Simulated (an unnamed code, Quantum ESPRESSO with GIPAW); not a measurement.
# KHCO3 (Kalicinite): reducing one 1H shielding tensor by hand

A GIPAW calculation (PBEsol, plane-wave PAW, Quantum ESPRESSO with GIPAW in a patched development version; no macroscopic shape term) gives this shielding tensor, in ppm and Cartesian axes, for one H site of KHCO3 (Kalicinite) (atom 21; bound to O, H bond to O at 1.48 Å; site symmetry 1):

```
     -0.507        0.136      -11.480
      0.774       -1.919       -1.960
    -12.265       -0.840       23.706
```

The cell is the P2_1/c form of a database entry, atoms relaxed, static and at 0 K.

Shifts follow from reference lines fitted to measured solids with this functional and these files. 1H: δ = (29.71 − σ) / 1.204, zero at TMS, fitted to 11 measured values, from Ca(BH4)2, Ca(OH)2, CsH2PO4, LiBH4, LiH, MgH2, NaH, NaOH and NH4H2PO4, with a scatter of 0.61 ppm r.m.s., with σ taken with the shape term of a sphere (7.5 ppm here). Kinds of site that fitted badly were split off after the misses were seen, so the scatter is that of the points kept.

**Task.** Find the isotropic shielding, the principal values, span and skew, and the reduced anisotropy and asymmetry, and turn them into shifts.

1. The isotropic value is a third of the trace: (-0.507 − 1.919 + 23.706) / 3 = 7.09 ppm.

2. Line positions depend to first order on the symmetric part alone, (σ + σᵀ)/2. The antisymmetric part, at most 0.56 ppm here, drops out. Less the isotropic value, the symmetric part is

```
     -7.600        0.455      -11.872
      0.455       -9.012       -1.400
    -11.872       -1.400       16.613
```

3. For this traceless matrix D, let p = tr(D²)/6 = 116.9 and q = det(D)/2 = 1217. With φ = arccos(q / p^(3/2)) / 3 = 5.17°, the eigenvalues are 2√p cos(φ + 120°·m): 21.53, -9.08 and -12.45. So σ11 = -5.36, σ22 = -1.99 and σ33 = 28.63 ppm.

4. Span Ω = σ33 − σ11 = 33.99 ppm. Skew κ = 3(σ_iso − σ22)/Ω = 0.80.

5. In the Haeberlen order, zz is the value farthest from σ_iso (28.63), yy the nearest (-1.99). The reduced anisotropy is σ_zz − σ_iso = 21.53 ppm and η = (σ_yy − σ_xx)/(σ_zz − σ_iso) = 0.16.

6. On the shift scale δ = (29.71 − σ − 7.53) / 1.204: δ_iso = 12.53 ppm, δ11 = 22.87, δ22 = 20.07, δ33 = -5.35 ppm. From the shielding alone, a static powder pattern of a rigid site has its edges at δ11 and δ33 and its peak at δ22; dipolar couplings among these abundant spins would blur it. The line's scatter, 0.61 ppm, is the least error to expect on δ_iso. The slope was fitted to isotropic values, so its use on principal values is an assumption. The sphere's term is a rough estimate taken as isotropic; its anisotropy can move the principal values by a few ppm, most in hexagonal and trigonal cells, where this build's susceptibility is unreliable.

Measured cost of this study's runs, whether or not they are used above (PBEsol+D3(BJ), KHCO3, 24 atoms, k-mesh 4×3×1, cutoff 55 Ry), all on 8 MPI ranks of Arm Neoverse V1, shared host:

| program | run | wall time |
| --- | --- | --- |
| Quantum ESPRESSO's pw.x | SCF | 2.2 min |
| Quantum ESPRESSO's gipaw.x | NMR shieldings | 13 min |

Each time is that of one step. Some steps read the files of earlier runs, which need not all be listed here.

[Banner, clock, file and message-heading lines were taken out of the pw.x and gipaw.x logs.]

[Logs are printed without paths, hosts, clocks, repeated set-up lines and the standing remarks that a program may print on its own settings, such as how far it seeks lower states.]

[Hosts, paths, dates, database ids (printed as entryN), source tags and the programs' standing remarks are cut or masked in the printed files.]

[This study's Quantum ESPRESSO runs used a patched development version (8.0dev).]
